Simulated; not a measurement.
## Where H_i (bond centre, by N) puts its levels in the gap of Al3GaN4 (Pm)

Aim: at which Fermi levels does H_i (bond centre, by N) in Al3GaN4 (Pm) change its charge? The model is a cell of 96 host atoms with 1 H put in.

Calculated with an electronic-structure code; place-levels on PBEsol runs: charge-transition levels and formation energies with image-charge correction and potential alignment at the atomic sites.

## Step 1: The structure

The cell holds 97 atoms: 36 Al, 12 Ga, 48 N and 1 H. Cell: a = 10.087 Å, b = 9.390 Å, c = 10.836 Å, α = 90.0°, β = 90.0°, γ = 90.0°. It derives from Al3GaN4 (space group Pm). Nearest the centre at fractional (0.531, 0.500, 0.501): H97 at 0.00 Å, N78 at 0.95 Å, Al66 at 0.95 Å, N23 at 2.37 Å, Al73 at 2.39 Å, Al91 at 2.40 Å, Al75 at 2.40 Å, N85 at 2.41 Å.

Screening for the image-charge correction: ε∞ = (4.99, 4.79, 4.80), ε0 = (9.98, 8.63, 8.67), from a response run on this crystal (DFPT, PBEsol) at that run's own cell.

The cell's shortest repeat is 9.4 Å.

## Step 2: The runs of each charge state

Levels follow from differences of total energies between charge states, each relaxed by itself.

Random displacements of about 0.05 Å break the site symmetry at the start, so that the relaxation can reach a distorted minimum if there is one. Forces are taken at one point at (¼, ¼, ¼). The cell holds 1 electron more than the neutral one, with a uniform background that keeps it neutral on the whole.

The sampling was tested on the host first: at the k-points planned (1x1x1 shifted 0.25 0.25 0.25) its energy lies 0.000 eV an atom from the dense-mesh value, under the bound of 0.02 eV set for this test; that bounds the host's error, not the defect's.

One state's input; the others differ in charge, spin, start and seed, and in occupations where the table says so.

Input file qm1.relax/input.yaml:

```yaml
crystal:
  lattice:
    - [5.04346018, 0.0, 0.00012639]
    - [0.0, 3.13005226, 0.0]
    - [-0.00322408, 0.0, 5.41800952]
  atoms:
    - { symbol: Al, position: [0.50022857, 0.5, 0.16733093] }
    - { symbol: Al, position: [0.00091951, 0.5, 0.83480524] }
    - { symbol: Al, position: [0.00108727, 0.0, 0.33169215] }
    - { symbol: Ga, position: [0.49941951, 0.0, 0.66620202] }
    - { symbol: "N", position: [0.11117457, 0.0, 0.66632662] }
    - { symbol: "N", position: [0.12245535, 0.5, 0.16715505] }
    - { symbol: "N", position: [0.6251239, 0.5, 0.84019356] }
    - { symbol: "N", position: [0.62319033, 0.0, 0.32629544] }
  supercell: [2, 3, 2]
  defects:
    - { interstitial: { symbol: H, position: [0.530838, 0.5, 0.500535] } }
total_charge: -1
basis:
  ecutwfc: 420
  xc_grid: 2
hamiltonian:
  xc: pbesol
kpoints:
  mp_grid: { grid: [1, 1, 1], shift: [0.25, 0.25, 0.25] }
scf:
  occupations: { method: fixed }
  max_iter: 100
output:
  forces: true
  charged_corrections: { epsilon: [4.99, 4.79, 4.8], static_epsilon: [9.98, 8.63, 8.67] }
relax:
  f_tol: 0.02
  max_steps: 80
  random_displacement: { amplitude: 0.05, seed: 7165 }
checkpoint:
  write: "../qm1.relax.run"
  compress: false
  write_wavefunctions: true
  write_every: 100000
```

Launch:

```
$ dft run input.yaml --threads 4 --pin off --max-ram 7536MiB --backend cpu --events-out ev --progress --plain --runs-dir out
```

Defect states can disperse in a cell of this size, so the energy is taken again at a 2×2×2 shifted mesh, on the relaxed structure.

The run of this state that the levels use, under PBEsol:

Input file qm1.point/input.yaml:

```yaml
crystal:
  checkpoint: "../qm1.relax.run"
  host: checkpoint
total_charge: -1
basis:
  ecutwfc: 420
  xc_grid: 2
hamiltonian:
  xc: pbesol
kpoints:
  mp_grid: { grid: [2, 2, 2], shift: [0.5, 0.5, 0.5] }
scf:
  occupations: { method: fermi_dirac, width: 0.01 }
  max_iter: 100
output:
  forces: true
  eigenvalues: true
  charged_corrections:
    epsilon: [4.99, 4.79, 4.8]
    static_epsilon: [9.98, 8.63, 8.67]
    defect_position: [0.530838, 0.5, 0.500535]
  eigenstates: { localisation: true }
  populations: true
  band_densities: [{ bands: [v1, v1] }, { bands: [c1, c1] }]
  write_density: true
  write_potential: true
  volumetric_format: npy
  elf: true
checkpoint:
  read: "../qm1.relax.run"
  write: "../qm1.point.run"
  compress: false
  write_wavefunctions: false
  write_every: 100000
```

Relaxations under PBEsol at one point at (¼, ¼, ¼); times on 4 threads of Arm Neoverse V1, shared host:

| charge | moment (μB) | occupations | outcome | steps | largest displacement against the far atoms (Å) | time |
| --- | --- | --- | --- | --- | --- | --- |
| −1 | 0 | fixed | converged | 25 | 1.82 | 6.8 min |
| 0 | 1 | fixed | converged | 11 | 0.58 | 6.7 min |
| +1 | 0 | fixed | converged | 11 | 1.18 | 3.3 min |

Single points under PBEsol at a 2×2×2 shifted mesh; times on 4 threads of Arm Neoverse V1, shared host:

| charge | moment (μB) | occupations | outcome | time |
| --- | --- | --- | --- | --- |
| −1 | 0 | fermi-dirac | converged | 2.5 min |
| 0 | 1 | fermi-dirac | converged | 6.5 min |
| +1 | 0 | fermi-dirac | converged | 2.5 min |

Distances (Å) from H97 to the nearest atoms after relaxation with PBEsol:

| charge | moment (μB) | 1. | 2. | 3. | 4. | 5. | 6. |
| --- | --- | --- | --- | --- | --- | --- | --- |
| −1 | 0 | Al 1.76 | Al 1.78 | Al 1.78 | N 2.24 | N 2.25 | N 2.25 |
| 0 | 1 | N 1.11 | Al 1.77 | Al 2.22 | Al 2.25 | Al 2.31 | N 2.79 |
| +1 | 0 | N 1.05 | Al 1.98 | Al 2.01 | Al 2.03 | Al 2.11 | N 2.20 |

## Step 3: Placing the levels, PBEsol

A charged cell interacts with its images and the background, and its potential has another zero than the host's. place-levels removes the first by a point-charge model, screened by the static dielectric constant since the ions have relaxed around the charge, and the second by comparing potentials at atoms far from the defect.

The host is a run of the defect-free crystal in the same cutoffs, grids and k-points, so that basis and sampling errors cancel in part in the differences. Its band edges come from a run of the primitive cell that searches the zone for them. The host is run in a cell of 48 atoms on a matching mesh. Chemical potentials are energies per atom of H (H2 molecule), run with the same functional and cutoff.

Input file levels.point.yaml:

```yaml
host:
  run: host.point.run
  levels_from: { run: edges.point.run }
states: [qm1.point.run, q0_M1.point.run, qp1.point.run]
geometry_from:
  qm1.point.run: qm1.relax.run
  q0_M1.point.run: q0_M1.relax.run
  qp1.point.run: qp1.relax.run
  host.point.run: host.relax.run
chemical_potentials:
  H:
    energy: -15.609288
    dataset: "<sha256 of the dataset>"
epsilon: [4.99, 4.79, 4.8]
static_epsilon: [9.98, 8.63, 8.67]
vertical:
  - { from: qm1.point.run, to: qm1.point_neutral.run }
  - { from: qp1.point.run, to: qp1.point_neutral.run }
```

Launch:

```
$ dft place-levels levels.point.yaml -- --threads 4 --pin off --max-ram 7536MiB
```

Numbers of over 12 decimals in the logs are rounded to 6 here.

What it wrote:

```text
[... repeated set-up lines and file paths are left out, and long positions are rounded to six places ...]
(+1/0) 3.797 eV above the valence edge, in the conduction band; not on the lower envelope
(0/-1) 0.466 eV above the valence edge, 3.010 eV under the conduction edge; not on the lower envelope
(+1/-1) 2.132 eV above the valence edge, 1.345 eV under the conduction edge: charges between them are lowest nowhere
formation energy of charge +1: -0.109 eV with the Fermi level at the valence edge
formation energy of charge 0: +3.688 eV with the Fermi level at the valence edge
formation energy of charge -1: +4.155 eV with the Fermi level at the valence edge
vertical -1 to 0: no energy, since no alignment is typed
  the change from vertical[0].from (qm1.point.run) to vertical[0].to (qm1.point_neutral.run): by its potential at epsilon [4.99, 4.79, 4.8] it stands at 0.467 0.335 0.498, with an rms radius of about 2.5 Å (1.4 1.4 1.5 Å across the planes of the cell's [...]
vertical +1 to 0: no energy, since no alignment is typed
  the change from vertical[1].from (qp1.point.run) to vertical[1].to (qp1.point_neutral.run): by its potential at epsilon [4.99, 4.79, 4.8] it stands at 0.404 0.504 0.601, with an rms radius of about 6.7 Å (4.0 3.5 4.0 Å across the planes of the cell's [...]
  edges by pbesol of host.levels_from (edges.point.run), its mesh sampled to repeats of 27.09 Å (the valence edge +0.128 eV and the conduction edge -0.782 eV from those of the host's own run), gap 3.477 eV; the host is sampled to repeats of 27.56 Å
  the defect's cells are sampled to repeats of 27.56 Å, like sampling
  charge +1: -82111.6604 eV with its correction of +0.238 eV, at epsilon [9.98, 8.63, 8.67], aligned at sites: +0.0134 eV, mean over 56 atomic sites at or beyond 4.70 Å from the defect at [0.5308, 0.5000, 0.5005], with +0.001652 for the charge's moments and [...]
  charge 0: +0.000 eV for its dipole among its images, +0.000 omitted
  charge -1: -82092.0510 eV with its correction of +0.177 eV, at epsilon [9.98, 8.63, 8.67], aligned at sites: +0.0442 eV, mean over 56 atomic sites at or beyond 4.70 Å from the defect at [0.5308, 0.5000, 0.5005], with +0.003532 for the charge's moments and [...]
  of states[2] (qp1.point.run): it parts from the run at its places by a charge that spreads by about 4 Å along one vector (1.7 Å or more is wide), by its potential at epsilon [4.99, 4.79, 4.8], taken for that of held ions (one typed too small widens it), [...]
  of states[1] (q0_M1.point.run): its displacements don't fall off away from the defect: farther atoms stand 0.013 Å off the host's places. [...]
  of states[0] (qm1.point.run): how wide its charge is, is not read beside other atoms or cores, and a band state would take no correction. [...]
  of vertical[1].from (qp1.point.run): it parts from the run at its places by a charge that spreads by about 4 Å along one vector (1.7 Å or more is wide), by its potential at epsilon [4.99, 4.79, 4.8], taken for that of held ions (one typed too small widens [...]
```

Elapsed: 0.4 s, on 4 threads of Arm Neoverse V1, shared host.

Levels between the charges placed, in eV above the valence top:

|  | gap (eV) | (+1/0) | (0/−1) |
| --- | --- | --- | --- |
| PBEsol | 3.48 | 3.80 | 0.47 |

Corrections by state:

| charge | moment (μB) | image terms and alignment (eV) | band filling (eV) | ε used | over the lowest of its charge, as the program ranks them, band filling apart (eV) |
| --- | --- | --- | --- | --- | --- |
| +1 | 0.0 | 0.238 | - | principal values (8.63, 8.67, 9.98) | 0.000 |
| 0 | 1.0 | 0.000 | - | - | 0.000 |
| −1 | 0.0 | 0.177 | - | principal values (8.63, 8.67, 9.98) | 0.000 |

The charged structures listed were also run neutral, and place-levels reads from each pair, by the potential or the spins, how wide the charge is by which they differ; that can be the carrier of either run.

| charge | rms radius (Å) | spread where it is widest against the cell (Å) | wide from (Å) | reading |
| --- | --- | --- | --- | --- |
| +1 | 6.7 | 4.03 | 1.75 | wide |
| −1 | 2.5 | 1.42 | 1.63 | narrow |

The neutral runs of these pairs need not share the spin of the lowest neutral state, and very wide values only mean spread over the cell.

From the program's caveats on the states, each cut to its opening words:

- charge +1: it parts from the run at its places by a charge that spreads by about 4 Å along one vector (1.7 Å or more is wide), by its potential at epsilon [4.99, 4.79, [...]
- charge 0 (1 μB): its displacements don't fall off away from the defect: farther atoms stand 0.013 Å off the host's places
- charge −1: how wide its charge is, is not read beside other atoms or cores, and a band state would take no correction

Chemical potentials of the elements' reference phases, run alike. Formation energy by charge state (elemental references; gap 3.48 eV):

| charge | at valence top (eV) | at conduction bottom (eV) | correction included (eV) |
| --- | --- | --- | --- |
| +1 | -0.11 | 3.37 | 0.24 |
| 0 | 3.69 | 3.69 | 0.00 |
| −1 | 4.15 | 0.68 | 0.18 |

(Fermi level (eV), lowest formation energy (eV)): (0.00, -0.11), (0.32, 0.21), (0.63, 0.52), (0.95, 0.84), (1.26, 1.15), (1.58, 1.47), (1.90, 1.79), (2.21, 1.94), (2.53, 1.63), (2.85, 1.31), (3.16, 0.99), (3.48, 0.68)

## Step 4: The same at the relaxations' own k-points

The relaxations' own energies give the levels at their sampling, for comparison.

Input file levels.relax_mesh.yaml:

```yaml
host:
  run: host.relax.run
  levels_from: { run: edges.relax.run }
states: [qm1.relax.run, q0_M1.relax.run, qp1.relax.run]
chemical_potentials:
  H:
    energy: -15.609288
    dataset: "<sha256 of the dataset>"
```

Launch:

```
$ dft place-levels levels.relax_mesh.yaml -- --threads 4 --pin off --max-ram 7536MiB
```

What it wrote:

```text
(+1/0) 3.800 eV above the valence edge, in the conduction band; not on the lower envelope
[...]
formation energy of charge +1: -0.109 eV with the Fermi level at the valence edge
formation energy of charge 0: +3.691 eV with the Fermi level at the valence edge
formation energy of charge -1: +4.149 eV with the Fermi level at the valence edge
  edges by pbesol of host.levels_from (edges.relax.run), its mesh sampled to repeats of 27.09 Å (the valence edge +0.140 eV and the conduction edge -0.782 eV from those of the host's own run), gap 3.477 eV; the host is sampled to repeats of 13.78 Å
[... the lines on each state left out ...]
```

It took 0.15 s on 4 threads.

Levels between neighbouring charges, in eV above the valence top:

|  | gap (eV) | (+1/0) | (0/−1) |
| --- | --- | --- | --- |
| one point at (¼, ¼, ¼) | 3.48 | 3.80 | 0.46 |
| a 2×2×2 shifted mesh | 3.48 | 3.80 | 0.47 |

Going from one point at (¼, ¼, ¼) to a 2×2×2 shifted mesh moves the levels that carry no band-filling term by up to 0.01 eV and formation energies against the elements by up to 0.01 eV.

## Step 5: Placing the levels, r2SCAN

r2SCAN on the same structure is run to see how far the result rests on the functional, though not on the errors that semilocal functionals share; the sampling changes too, to one point at (¼, ¼, ¼), so differences hold both changes.

Input file qm1.r2scan/input.yaml:

```yaml
crystal:
  checkpoint: "../qm1.relax.run"
  host: checkpoint
total_charge: -1
basis:
  ecutwfc: 500
  xc_grid: 2
hamiltonian:
  xc: r2scan
kpoints:
  mp_grid: { grid: [1, 1, 1], shift: [0.25, 0.25, 0.25] }
scf:
  occupations: { method: fermi_dirac, width: 0.01 }
  max_iter: 100
output:
  forces: true
  eigenvalues: true
  charged_corrections:
    epsilon: [4.99, 4.79, 4.8]
    static_epsilon: [9.98, 8.63, 8.67]
    defect_position: [0.530838, 0.5, 0.500535]
checkpoint:
  write: "../qm1.r2scan.run"
  compress: false
  write_wavefunctions: false
  write_every: 100000
```

The job ended after 47 s (4 threads; peak memory 2.7 GiB; 3 min of CPU time).

Input file levels.r2scan.yaml:

```yaml
host:
  run: host.r2scan.run
  levels_from: { run: edges.r2scan.run }
states: [qm1.r2scan.run, q0_M1.r2scan.run, qp1.r2scan.run]
geometry_from:
  qm1.r2scan.run: qm1.relax.run
  q0_M1.r2scan.run: q0_M1.relax.run
  qp1.r2scan.run: qp1.relax.run
  host.r2scan.run: host.relax.run
chemical_potentials:
  H:
    energy: -15.945667
    dataset: "<sha256 of the dataset>"
```

Launch:

```
$ dft place-levels levels.r2scan.yaml -- --threads 4 --pin off --max-ram 7536MiB
```

What it wrote:

```text
Error: geometry_from (host.relax.run): name the neutral relaxation on whose last places the host stands, to 0.0002 Å
```

The job ended after 0.05 s (4 threads).

The program refused the input before any cycle.

The program's message: “Error: geometry_from (host.relax.run): name the neutral relaxation on whose last places the host stands, to 0.0002 Å”

## Step 6: Another choice

In this try the input is made faulty on purpose, to show what that does.

Another version of the file is tried.

levels.try0.yaml is levels.point.yaml with these lines changed:

```diff
-  run: host.point.run
+  run: qm1.point.run
```

Launch:

```
$ dft place-levels levels.try0.yaml -- --threads 4 --pin off --max-ram 7536MiB
```

What it wrote:

```text
Error: geometry_from (host.point.run): no state or end of a change is of that run, nor, for geometry_from, the host
```

Elapsed: 0.01 s, on 4 threads of Arm Neoverse V1, shared host.

The change: a defect cell named as host.

No levels were formed: the file was rejected.

## Step 7: Outcome

```
gap of the host                                                             : 3.48 eV (PBEsol)
level (plus 1/0)                                                            : 3.80 eV above the valence top, past the conduction bottom, not a change between lowest states
level (0/minus 1)                                                           : 0.47 eV above the valence top, not a change between lowest states
level (plus 1/minus 1)                                                      : 2.13 eV above the valence top
lowest of the charges placed, just above the valence top (0.02 eV)          : +1
lowest of the charges placed, just below the conduction bottom (0.02 eV)    : −1
lowest formation energy at mid-gap of the charges run, elemental references : 1.63 eV
standing of these levels                                                    : doubtful, see below
```

**Reading.** Of the charges placed (−1, 0 and +1), the lowest changes at 2.13 eV (+1/−1) above the valence top, in a gap of 3.48 eV. A neutral run at a charged structure lies 0.41 eV below the neutral state placed. Unless it holds a band carrier, charge 0 isn't at its lowest here, and with that energy the steps would read (+1/0) 3.39 eV and (0/−1) 0.87 eV, which can change which charges are lowest. (+1/−1) passes over charge 0, which lies 1.67 eV above the two there; a lower structure or spin state of it, if missed, would change that. Charges above +1 and below −1 were not placed, so these runs say nothing of levels that involve them. States placed: +1 at 0 μB; 0 at 1 μB; −1 at 0 μB. Other spin states or structures, where not listed, weren't placed. At charge −1 and +1 the atom put in ends up to 1.8 Å from its starting place, so the name tells the start alone and the levels can join different sites. H is taken at its element; compounds, which aren't counted here, bound the chemical potentials and would shift these formation energies. Going from one point at (¼, ¼, ¼) to a 2×2×2 shifted mesh moves the levels that carry no band-filling term by up to 0.01 eV and formation energies against the elements by up to 0.01 eV. Keep in mind: PBEsol makes the gap too small and tends to spread out bound carriers; where a gas molecule sets a chemical potential or the host's formation energy, its binding is uncorrected.

[Logs are printed without paths, hosts, clocks, repeated set-up lines and the standing remarks that a program may print on its own settings, such as how far it seeks lower states.]

[Hosts, paths, dates, database ids (printed as entryN), source tags and the programs' standing remarks are cut or masked in the printed files.]

[Where a table of states has a column of steps, it counts the stored structures, which are thinned; the runs took as many ionic steps or more.]

[A defect's name tells the site on which it was built; relaxed atoms can leave that site.]

[For some hosts the program warned that the k-mesh of the response run may be too coarse for force constants and the static dielectric constant; such warnings are not shown here.]
